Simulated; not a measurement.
In doubt: masses and optical values from hybrid runs of this build are listed as unsure (in some of the runs), which bears on the screening that GW takes from such a start.

ZrO2 (P2_1/c), computed twice by G0W0.

```
Zr O
1.0
     5.14870    0.00000    0.00000
     0.00000    5.20230    0.00000
    -0.84776    0.00000    5.25516
Zr O
4 8
Direct
  0.27620 0.03970 0.20900
  0.72380 0.53970 0.29100
  0.72380 0.96030 0.79100
  0.27620 0.46030 0.70900
  0.44900 0.75590 0.47920
  0.55100 0.25590 0.02080
  0.55100 0.24410 0.52080
  0.44900 0.74410 0.97920
  0.06940 0.33150 0.34630
  0.93060 0.83150 0.15370
  0.93060 0.66850 0.65370
  0.06940 0.16850 0.84630
```

The cell and positions come from the Crystallography Open Database and are kept as given unless a step says otherwise.

The first (start LDA, 4×4×4 mesh, 972 empty bands, screening to 210 eV, hard PAW files; 1 × NVIDIA GB200 with 32 threads of Arm Neoverse V2, shared host) gave, on its mesh: starting gap 3.56 eV, G0W0 gap 5.28 eV, RPA ε∞ (mean) 5.15, 100 s.

Question: The second changes start from LDA to PBE0. What does it give?

It gave: starting gap 5.98 eV, G0W0 gap 6.04 eV, RPA ε∞ (mean) 3.77, 6.4 min. The G0W0 gap moves by +0.75 eV, +2.43 eV from the start and −1.67 eV from the correction. Σc changes by −0.47 eV at the valence top and +0.43 eV at the conduction bottom, and Σx − Vxc between them by −2.58 eV.

Limits: not at the basis limit; no spin-orbit coupling.

[Paths, hosts, dates, memory and timing lines, banners, echoed tables and standing remarks are left out of the program output.]

[Logs are printed without paths, hosts, clocks, repeated set-up lines and the standing remarks that a program may print on its own settings, such as how far it seeks lower states.]

[Runs of the session that timed out or met a known fault of the program may be left out.]

[Cells called generated may have been cut or substituted from an entry of the Crystallography Open Database or the Materials Project.]

[Hosts, paths, dates, database ids (printed as entryN), source tags and the programs' standing remarks are cut or masked in the printed files.]
